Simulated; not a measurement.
# Angle-resolved view of trilayer T-SnO2

Wanted: the bands by layer, the work function or ionisation potential, and valence spectra of trilayer T-SnO2.

Program: an electronic-structure code. Level of theory: DFT, r2SCAN, plane-wave PAW, default files, scalar-relativistic, in the first sound run; inputs show where later runs differ. Results are calculated unless marked as measured.

This is a report of a sequence of runs, with most program output left out.

### Step 1. The starting structure

The structure is hexagonal, space group P6_3/mmc (No. 194). The conventional cell has a = 3.231 Å, b = 3.231 Å, c = 10.791 Å, α = 90.00°, β = 90.00°, γ = 120.00°. Sn has 6 O at 2.12 Å nearest. O has 3 Sn at 2.12 Å nearest. Farther neighbours and most contacts between anions are not listed.

As a file:

```cif
data_structure
_symmetry_space_group_name_H-M 'P6_3/mmc'
_symmetry_Int_Tables_number 194
_cell_length_a 3.2306
_cell_length_b 3.2306
_cell_length_c 10.7906
_cell_angle_alpha 90.000
_cell_angle_beta 90.000
_cell_angle_gamma 120.000
_cell_volume 97.53
loop_
_atom_site_label
_atom_site_type_symbol
_atom_site_symmetry_multiplicity
_atom_site_Wyckoff_symbol
_atom_site_fract_x
_atom_site_fract_y
_atom_site_fract_z
_atom_site_occupancy
Sn1 Sn 2 a 0.00000 0.00000 0.00000 1
O1 O 4 f 0.33333 0.66667 0.90586 1
```

### Step 2. The crystal that the slab is cut from

The crystal itself, as given and without relaxation, is the reference for what the surface changes.

input.yaml reads:

```yaml
crystal:
  lattice:
    - [3.2305756168, 0.0, 0.0]
    - [-1.6152878084, 2.797760553, 0.0]
    - [0.0, 0.0, 10.790562]
  atoms:
    - { symbol: Sn, position: [0.0, 0.0, 0.0] }
    - { symbol: Sn, position: [0.0, 0.0, 0.5] }
    - { symbol: O, position: [0.3333333333, 0.6666666667, 0.905862] }
    - { symbol: O, position: [0.3333333333, 0.6666666667, 0.594138] }
    - { symbol: O, position: [0.6666666667, 0.3333333333, 0.094138] }
    - { symbol: O, position: [0.6666666667, 0.3333333333, 0.405862] }
kpoints:
  mp_grid: { grid: [12, 12, 4] }
scf:
  occupations: { method: fermi_dirac, width: 0.02 }
  n_extra_bands: 12
hamiltonian:
  xc: r2scan
  pseudopotentials: { kind: paw }
output:
  forces: true
  stress: true
  efg: { contact_densities: true }
  dos:
    projected: true
    de: 0.05
    e_range: [-30, 12]
    nscf_kmesh: { grid: [18, 18, 4] }
```

Command:

```
dft run input.yaml --threads 4 --pin off --max-ram 8192MiB --backend cpu --events-out ev --progress --plain --runs-dir out
```

Elapsed: 12 s, on 4 threads of Arm Neoverse V2, shared host; peak memory 0.78 GiB; 46 s of CPU time.

Numbers from this step:

* free energy: -14350.9176 eV
* Fermi energy: 5.492 eV
* symmetry operations: 24
* pressure: -6.094 GPa
* gap on the k-mesh: 2.609 eV
* zero of energy: valence-band maximum
* share of occupied states in no projected shell: 0.0053 of the occupied states in the window

Simulated valence spectra by photon energy, shown to 13 eV, since a deeper line would dwarf them at some energies; the 100 % can be that line's tail at the edge; this run's widths, added to any smearing of the DOS itself: Gaussian 0.1 eV, Lorentzian 0.05 eV plus 0.08 an eV of depth. Table of intensity by binding energy, zero at the valence-band maximum; values in % of the maximum within 13 eV:

```csv
binding energy (eV),21.2 eV,40.8 eV,1486.7 eV,8047.8 eV
-1.0,0.836,0.902,5.46,1.54
-0.5,1.74,1.81,6.53,1.81
0.0,35.9,35.9,32.9,5.36
0.5,89.4,89.4,86.2,13.4
1.0,22.1,22.0,30.2,8.23
1.5,44.0,43.4,55.7,19.3
2.0,23.6,23.1,37.9,16.1
2.5,24.2,23.5,44.0,20.7
3.0,28.8,27.7,57.3,29.5
3.5,24.4,23.5,61.7,34.1
4.0,25.7,24.9,77.9,51.0
4.5,8.77,8.96,44.9,36.7
5.0,6.42,6.82,44.2,42.5
5.5,7.43,7.92,54.1,59.3
6.0,10.6,11.1,75.4,93.4
6.5,5.72,6.09,45.3,52.3
7.0,1.65,1.89,20.7,15.3
7.5,0.816,1.05,16.7,8.38
8.0,0.513,0.757,16.0,6.22
8.5,0.363,0.625,16.5,5.41
9.0,0.274,0.561,17.4,5.14
9.5,0.217,0.533,18.8,5.17
10.0,0.177,0.528,20.6,5.39
10.5,0.148,0.540,22.8,5.78
11.0,0.126,0.569,25.5,6.33
11.5,-,0.614,28.8,7.06
12.0,-,0.678,32.9,8.03
12.5,-,0.767,38.1,9.32
```

Recipe: projected DOS times atomic cross section and asymmetry factor (unpolarised light, 90° from the beam), occupied states only, Fermi edge at 20 K, a Lorentzian width of 0.05 eV growing by 0.08 eV per eV of binding energy, and a resolution of 0.1 eV. Curves are cut 10 eV under the photon energy, above any shell that the free atom's threshold puts out of reach, or at the lower edge of the window: 11.2 eV at 21.2 eV, 22.8 eV at 40.8 eV, 22.8 eV at 1486.7 eV and 22.8 eV at 8047.8 eV. Matrix elements of the solid and inelastic losses aren't modelled, nor non-dipole terms, which matter above 3 keV.

Share of each shell in the spectrum's area (%), by photon energy:

```csv
shell,21.2 eV,40.8 eV,1486.7 eV,8047.8 eV
Sn 5s,0.0,0.2,1.5,11.2
Sn 5p,2.4,0.4,1.3,5.0
Sn 4d,0.0,33.2,86.8,69.7
O 2s,0.0,5.9,9.1,13.7
O 2p,97.6,60.3,1.3,0.3
```

### Step 3. Relaxation

System of this step: SnO2. The cell holds 9 atoms: 6 O and 3 Sn. Its edges and angles: a = 3.231 Å, b = 3.231 Å, c = 27.822 Å, α = 90.0°, β = 90.0°, γ = 120.0°. It derives from SnO2. How the cell was made: sheets cut from a layered crystal; 3 sheets. Regions: L1, 1 atom (1 O); L2, 1 atom (1 Sn); L3, 1 atom (1 O); mid, 3 atoms (2 O and 1 Sn); rest, 3 atoms (2 O and 1 Sn). Vacuum lies along c.

The cut or typed positions aren't at rest, and spectra shift with geometry, so the relaxation comes first. A dispersion term is on, which sets the spacing of the sheets.

input.yaml reads:

```yaml
crystal:
  lattice:
    - [3.230575617, 0.0, 0.0]
    - [-1.615287808, 2.797760553, 0.0]
    - [0.0, 0.0, 27.8221658511]
  atoms:
    - { symbol: O, position: [0.333333333, 0.666666667, 0.730430764] }
    - { symbol: Sn, position: [0.0, 0.0, 0.693920237] }
    - { symbol: O, position: [0.666666667, 0.333333333, 0.657409711] }
    - { symbol: O, position: [0.666666667, 0.333333333, 0.536510527] }
    - { symbol: Sn, position: [0.0, 0.0, 0.5] }
    - { symbol: O, position: [0.333333333, 0.666666667, 0.463489473] }
    - { symbol: O, position: [0.333333333, 0.666666667, 0.342590289] }
    - { symbol: Sn, position: [0.0, 0.0, 0.306079763] }
    - { symbol: O, position: [0.666666667, 0.333333333, 0.269569236] }
kpoints:
  mp_grid: { grid: [6, 6, 1] }
scf:
  occupations: { method: fermi_dirac, width: 0.02 }
  n_extra_bands: 9
hamiltonian:
  xc: r2scan
  pseudopotentials: { kind: paw }
  dispersion: d3bj
output:
  forces: true
  write_potential: true
  volumetric_format: []
relax:
  f_tol: 0.03
  max_steps: 45
```

It took 16 s on 4 threads; peak memory 1.2 GiB; 60 s of CPU time.

Step by step:

```csv
step,energy less that of the first step (eV),largest force component (eV/Å)
1,0.0000,0.6310
2,-0.0862,0.1248
3,-0.0918,0.0146
4,-0.0918,0.0146
5,-0.0927,0.0135
```

Forces are held to the 12 operations that the run works with; a distortion that breaks them can't arise in this run.

The atoms that moved most (Å):

```csv
atom,dx,dy,dz,length
O1,0.000,0.000,-0.286,0.286
O9,0.000,0.000,0.286,0.286
Sn2,0.000,0.000,-0.243,0.243
Sn8,0.000,0.000,0.243,0.243
O3,0.000,0.000,-0.198,0.198
O7,0.000,0.000,0.198,0.198
O4,0.000,0.000,-0.045,0.045
O6,0.000,0.000,0.045,0.045
```

A gap read on the k-mesh alone can miss the band edges.

Numbers from this step:

| Item | Value |
| --- | --- |
| free energy | -21527.0450 eV |
| Fermi energy | 0.2973 eV |
| symmetry operations | 12 |
| gap on the k-mesh | 2.740 eV |
| ionisation potential, upper face | 8.451 eV |
| upper vacuum level less the lowest empty level (Kohn–Sham affinity) | 5.712 eV |
| ionisation potential, lower face | 8.451 eV |

The relaxation ends 10 meV an atom lower, with a largest force component of 0.013 eV/Å.

### Step 4. Bands by layer

This is the main run. States are solved along the surface zone's path and weighed by where they lie along the normal, since photoemission sees the top layers.

input.yaml reads:

```yaml
crystal:
  lattice:
    - [3.2305756169, -3.0e-10, 0.0]
    - [-1.6152878082, 2.7977605532, 0.0]
    - [0.0, 0.0, 27.8221658511]
  atoms:
    - { symbol: O, position: [0.3333333333, 0.6666666667, 0.7201463087] }
    - { symbol: Sn, position: [0.0, 0.0, 0.6851977379] }
    - { symbol: O, position: [0.6666666667, 0.3333333333, 0.6502866122] }
    - { symbol: O, position: [0.6666666667, 0.3333333333, 0.5349061788] }
    - { symbol: Sn, position: [0.0, 0.0, 0.5] }
    - { symbol: O, position: [0.3333333333, 0.6666666667, 0.4650938212] }
    - { symbol: O, position: [0.3333333333, 0.6666666667, 0.3497133878] }
    - { symbol: Sn, position: [0.0, 0.0, 0.3148022621] }
    - { symbol: O, position: [0.6666666667, 0.3333333333, 0.2798536913] }
kpoints:
  mp_grid: { grid: [12, 12, 1] }
scf:
  occupations: { method: fermi_dirac, width: 0.02 }
  n_extra_bands: 9
hamiltonian:
  xc: r2scan
  pseudopotentials: { kind: paw }
output:
  forces: true
  write_potential: true
  volumetric_format: []
  efg: { contact_densities: true }
  dos:
    projected: true
    de: 0.05
    e_range: [-30, 12]
    method: { smearing: { sigma: 0.12, scheme: gaussian } }
  eigenstates:
    kpoints:
      - [0.33333333, 0.33333333, 0.0]
      - [0.31666667, 0.31666667, 0.0]
      - [0.3, 0.3, 0.0]
      - [0.28333333, 0.28333333, 0.0]
      - [0.26666667, 0.26666667, 0.0]
      - [0.25, 0.25, 0.0]
      # [... 40 more points ...]
      - [0.36666667, 0.26666667, 0.0]
      - [0.35, 0.3, 0.0]
    e_range: [-8.0, 6.0]
    unfold:
      supercell_matrix: [[1, 0, 0], [0, 1, 0], [0, 0, 1]]
      layers:
        axis: 3
        edges: [0.136083, 0.407403, 0.407503, 0.592496, 0.592596, 0.863916]
```

Run time: 20 s. Hardware: 4 threads; peak memory 1.3 GiB; 76 s of CPU time.

Numbers from this step:

* free energy: -21526.4404 eV
* Fermi energy: 0.3127 eV
* gap on the k-mesh: 2.712 eV
* ionisation potential, upper face: 8.425 eV
* ionisation potential, lower face: 8.425 eV

A(k,E), total over k along the path and E. Zero: valence-band maximum.

Ten even steps from '_' (0.1 eV⁻¹) to '@' (10.5 eV⁻¹), each cell a mean:
```
____________..::__________________::..______________________
________________::..____________::..________________________
________________..::..______..::..__________________________
__________________..::......::..____________________________
______________________..::::..______________________________
____________________________________________________________
____________________________________________________________
____________________________________________________________
____________________________________________________________
................____________________........................
++++====--------------::::::::----========++++++++++++++++++
..::::----====++++****##%%##**++++====--------------::::....
________..--========++%%@@@@**====----------------::..______
____..::--::....::==**==::--**++--::........____..::--..____
::::--......::--====..______..--==----..______________::::::
::::....::--::----..____________::--------::::......____..::
--------::::--::__..::::--::::..__..--::..::::::------------
======----::..__..::::......::::::____::--::::....::--++++==
____....______::::______________::::______..::::::::....____
____________::::__________________..::______________________
________..::..______________________..::..__________________
__....::::______________________________::--::::..........__
```
Columns: k along the path (Å⁻¹) from 0 to 3.07; rows upwards: E (eV) from -6.32 to 5.24.

A(k,E), top over k along the path and E. Zero: valence-band maximum.

Values in eV⁻¹, 12 rows by 16 columns, each cell a mean:
```
0.02 0.03 0.05 0.29 0.58 0.10 0.06 0.07 0.30 0.63 0.14 0.06 0.05 0.04 0.03 0.02
0.02 0.02 0.02 0.04 0.31 0.61 0.25 0.42 0.60 0.09 0.03 0.03 0.03 0.02 0.02 0.02
0.02 0.02 0.02 0.03 0.05 0.29 0.68 0.51 0.10 0.04 0.03 0.03 0.03 0.02 0.02 0.02
0.04 0.04 0.04 0.04 0.05 0.07 0.10 0.08 0.06 0.04 0.04 0.04 0.04 0.04 0.04 0.04
0.12 0.12 0.11 0.10 0.10 0.10 0.11 0.10 0.10 0.11 0.11 0.11 0.11 0.11 0.12 0.12
1.39 1.23 1.03 0.92 0.85 0.72 0.53 0.63 0.86 1.03 1.14 1.19 1.20 1.21 1.29 1.39
0.45 0.64 1.03 1.59 1.84 2.21 3.16 2.62 1.78 1.42 1.30 1.32 1.34 1.08 0.61 0.44
0.36 0.79 0.82 0.64 1.12 1.66 1.04 1.43 1.61 0.99 0.54 0.38 0.33 0.55 0.82 0.37
0.94 0.76 0.91 1.08 0.95 0.37 0.47 0.40 0.59 1.16 1.01 0.85 0.79 0.64 0.45 0.90
1.53 1.23 0.92 0.62 0.58 0.77 0.58 0.68 0.76 0.38 0.78 0.87 0.79 1.04 1.48 1.55
0.16 0.19 0.23 0.67 0.45 0.09 0.06 0.07 0.20 0.73 0.35 0.26 0.39 0.31 0.20 0.16
0.26 0.51 0.77 0.30 0.05 0.03 0.03 0.03 0.04 0.11 0.64 0.71 0.49 0.43 0.33 0.25
```
Columns: k along the path (Å⁻¹) from 0 to 3.07; rows upwards: E (eV) from -6.32 to 5.24.

A(k,E), middle over k along the path and E. Zero: valence-band maximum.

Ten even steps from '0' (0.02 eV⁻¹) to '9' (3.56 eV⁻¹), each cell a mean:
```
000000121000000002100000000000
000000002100000021000000000000
000000001210001210000000000000
000000000111112100000000000000
000000000001111000000000000000
000000000000000000000000000000
000000000000000000000000000000
000000000000000000000000000000
000000000000000000000000000000
111111110000000001111111111111
554433333332222334444444444455
122333445667876554433333332221
000013444458996433333333321000
001232112464236532111100123100
223111234410001343210000000222
221123233100000023333221110012
333322320122222101321222333333
443332101221111210023221123554
001100022000000022000122221100
000000220000000001200000000000
000012100000000000121000000000
011220000000000000002321111100
```
Columns: k along the path (Å⁻¹) from 0 to 3.07; rows upwards: E (eV) from -6.32 to 5.24.

Peaks of A(k,E) at the labelled points: for each region the eleven nearest the zero at most, each over 6 % of that point's highest, and the highest may be left out; weight and spread sum the levels within three half widths or 0.3 eV, so near peaks share levels. Peaks of the spectral function:

```csv
point,weight on,E (eV),A (1/eV),weight near the peak,rms spread of levels (eV)
K,total,-3.78,9.328,6,0.044
K,total,-2.72,5.01,3,0.039
K,total,-0.3,6.955,6,0.139
K,top,-3.78,3.143,2,0.039
K,top,-2.72,1.683,1,0.034
K,top,-0.3,2.538,2,0.12
K,middle,-3.78,3.042,2,0.054
K,middle,-2.72,1.644,1,0.047
K,middle,-0.42,2.058,2,0.17
K,middle,-0.14,2.037,2,0.17
Γ,total,-3.52,3.983,3,0.108
Γ,total,-1.4,11.89,14,0.23
Γ,total,-1,13.71,15,0.273
Γ,total,3.02,2.591,3,0.256
Γ,top,-3.52,1.406,1,0.094
Γ,top,-1.4,3.955,4.745,0.237
Γ,top,-1,4.573,5,0.269
Γ,top,3.02,1.041,1,0.224
Γ,middle,-1.42,3.989,4.494,0.212
Γ,middle,-1.02,4.59,5,0.283
Γ,middle,2.72,0.882,0.504,0.059
Γ,middle,3.32,0.893,0.515,0.059
M,total,-4.36,4.76,3,0.048
M,total,-3.24,5.024,3,0.011
M,total,-1.28,4.372,3,0.11
M,total,-0.5,7.744,6,0.15
M,top,-4.36,1.608,1,0.042
M,top,-3.24,1.677,1,0.009
M,top,-1.28,1.534,1,0.096
M,top,-0.5,2.577,2,0.14
M,middle,-4.36,1.543,1,0.059
M,middle,-3.26,1.672,1,0.013
M,middle,-1.2,1.328,1,0.133
M,middle,-0.52,2.589,2,0.168
```

The DOS has structure finer than the step of the table below, so its rows give means over 1 eV, whole bins alone (the curve runs from -23.2 to 9.01 eV). Peaks (eV: height): total -20.2: 60.0, -16.1: 10.4, -0.6: 16.9; O 2p -4.1: 6.81, -3.1: 5.57, -1.4: 8.86, -0.6: 16.4; Sn 5p -4.1: 1.81, 7.9: 2.52, 8.3: 2.31, 8.6: 2.31; Sn 5s -6.4: 2.53, 5.6: 1.23, 6.1: 3.02, 6.5: 1.85; O 2s -21.2: 2.17, -17.9: 3.76, -17.1: 2.47, -16.1: 7.67.

The DOS by E, zero at the valence-band maximum; means over each step; values in states/eV/cell:

```csv
E (eV),total,O 2p,Sn 5p,Sn 5s,O 2s,Sn 4d
-22,0.0422,4.0e-4,1.3e-4,3.0e-4,0.00850,0.0328
-21,9.16,0.118,0.128,0.0602,1.21,7.64
-20,20.8,0.123,0.0528,0.0128,0.140,20.5
-19,1.30,0.0163,0.122,0.213,0.743,0.201
-18,3.65,0.0497,0.691,0.174,2.44,0.281
-17,2.31,0.0162,0.320,0.00911,1.70,0.255
-16,4.74,0.0227,0.250,0.0604,3.50,0.888
-15,7.4e-5,0,0,0,5.4e-5,0
-14,0,0,0,0,0,0
-13,0,0,0,0,0,0
-12,0,0,0,0,0,0
-11,0,0,0,0,0,0
-10,0,0,0,0,0,0
-9,0,0,0,0,0,0
-8,0,0,0,0,0,0
-7,0.503,0.281,1.8e-4,0.210,0.00845,0.00101
-6,3.27,1.85,0.00481,1.24,0.152,0.0120
-5,1.41,0.818,0.00822,0.417,0.152,0.00353
-4,5.94,4.31,1.06,0.173,0.299,0.0275
-3,5.03,4.07,0.731,0.0188,0.126,0.0259
-2,4.57,4.01,0.409,0.00879,0.0605,0.0240
-1,8.81,8.35,0.199,0.00910,0.0464,0.0877
0,6.46,6.30,0.0267,0.00825,0.0102,0.0374
1,0,0,0,0,0,0
2,2.3e-4,5.8e-5,0,1.3e-4,3.7e-5,0
3,0.201,0.0573,0.00660,0.101,0.0297,2.7e-4
4,0.575,0.191,0.0333,0.258,0.0761,5.9e-4
5,0.926,0.346,0.0555,0.404,0.0957,7.3e-4
6,3.22,1.25,0.124,1.56,0.132,0.00215
7,2.19,0.615,0.720,0.657,0.130,0.00134
8,2.61,0.204,1.94,0.0286,0.277,0.00141
```

Sums over each group's atoms; a table of it gives point samples, which can step over narrow peaks. The DOS of the group by E, zero at the valence-band maximum; 7 of 17 lines; values in states/eV:

```csv
E (eV),other layers: O 2p,middle: O 2p,layer 1: O 2p,layer 3: O 2p,middle: Sn 5p,layer 2: Sn 5p,other layers: Sn 5p
-22,0,0,0,0,0,0,0
-20,0.0166,0.0160,0.00830,0.00832,0.00734,0.00753,0.00753
-18,0.0216,0.0216,0.0108,0.0108,0.318,0.317,0.317
-16,0.0139,0.0141,0.00688,0.00706,0.113,0.114,0.114
-14,0,0,0,0,0,0,0
-12,0,0,0,0,0,0,0
-10,0,0,0,0,0,0,0
-8,0,0,0,0,0,0,0
-6,0.569,0.564,0.283,0.286,0.00190,0.00185,0.00185
-4,1.93,1.89,0.960,0.967,0.491,0.502,0.502
-2,1.05,1.07,0.523,0.529,0.114,0.112,0.112
0,1.70,2.22,0.745,0.951,0.00534,0.00441,0.00441
2,0,0,0,0,0,0,0
4,0.0798,0.0657,0.0406,0.0392,0.0153,0.0154,0.0154
6,0.514,0.519,0.256,0.257,0.0226,0.0176,0.0176
8,0.0720,0.0684,0.0380,0.0340,0.617,0.752,0.752
```

Simulated valence spectra by photon energy, shown to 13 eV, since a deeper line would dwarf them at some energies; the 100 % can be that line's tail at the edge; this run's widths, added to any smearing of the DOS itself: Gaussian 0.1 eV, Lorentzian 0.1 eV plus 0.08 an eV of depth. Table of intensity by binding energy, zero at the valence-band maximum; values in % of the maximum within 13 eV:

```csv
binding energy (eV),21.2 eV,60 eV,150 eV,1486.7 eV,8047.8 eV
-1.0,1.47,2.01,1.61,6.61,2.21
-0.5,3.28,3.79,3.42,8.49,2.69
0.0,45.7,43.5,45.1,42.1,8.32
0.5,98.8,98.8,98.9,95.6,18.6
1.0,37.6,37.8,37.7,47.3,13.3
1.5,48.3,47.6,48.9,59.5,22.7
2.0,27.0,26.7,27.3,40.7,18.8
2.5,27.6,27.3,28.0,46.8,24.0
3.0,31.7,31.2,32.4,59.4,33.6
3.5,33.2,32.9,34.9,73.2,46.7
4.0,33.1,32.8,35.5,83.9,60.7
4.5,14.6,15.3,16.7,50.8,43.5
5.0,7.96,9.27,10.1,41.1,41.8
5.5,8.40,9.94,10.9,48.7,57.0
6.0,11.0,12.7,13.9,64.5,85.3
6.5,10.4,12.1,13.0,63.0,86.4
7.0,3.30,4.87,4.31,28.2,27.9
7.5,1.42,3.07,2.08,20.0,13.1
8.0,0.839,2.63,1.43,18.5,9.13
8.5,0.577,2.52,1.17,18.8,7.75
9.0,0.430,2.56,1.05,19.8,7.29
9.5,0.337,2.67,1.01,21.3,7.30
10.0,0.274,2.86,1.02,23.2,7.59
10.5,0.228,3.10,1.07,25.7,8.13
11.0,0.193,3.41,1.16,28.7,8.89
11.5,-,3.80,1.29,32.3,9.91
12.0,-,4.29,1.48,36.9,11.2
12.5,-,4.91,1.74,42.8,13.0
```

[end of part 1 of 2]

[Logs are printed without paths, hosts, clocks, repeated set-up lines and the standing remarks that a program may print on its own settings, such as how far it seeks lower states.]

[Hosts, paths, dates, database ids (printed as entryN), source tags and the programs' standing remarks are cut or masked in the printed files.]

[Maps of the electrostatic potential energy from the program leave out the sawtooth potential of an applied field or a dipole correction, so their vacuum need not be flat; work functions include it.]
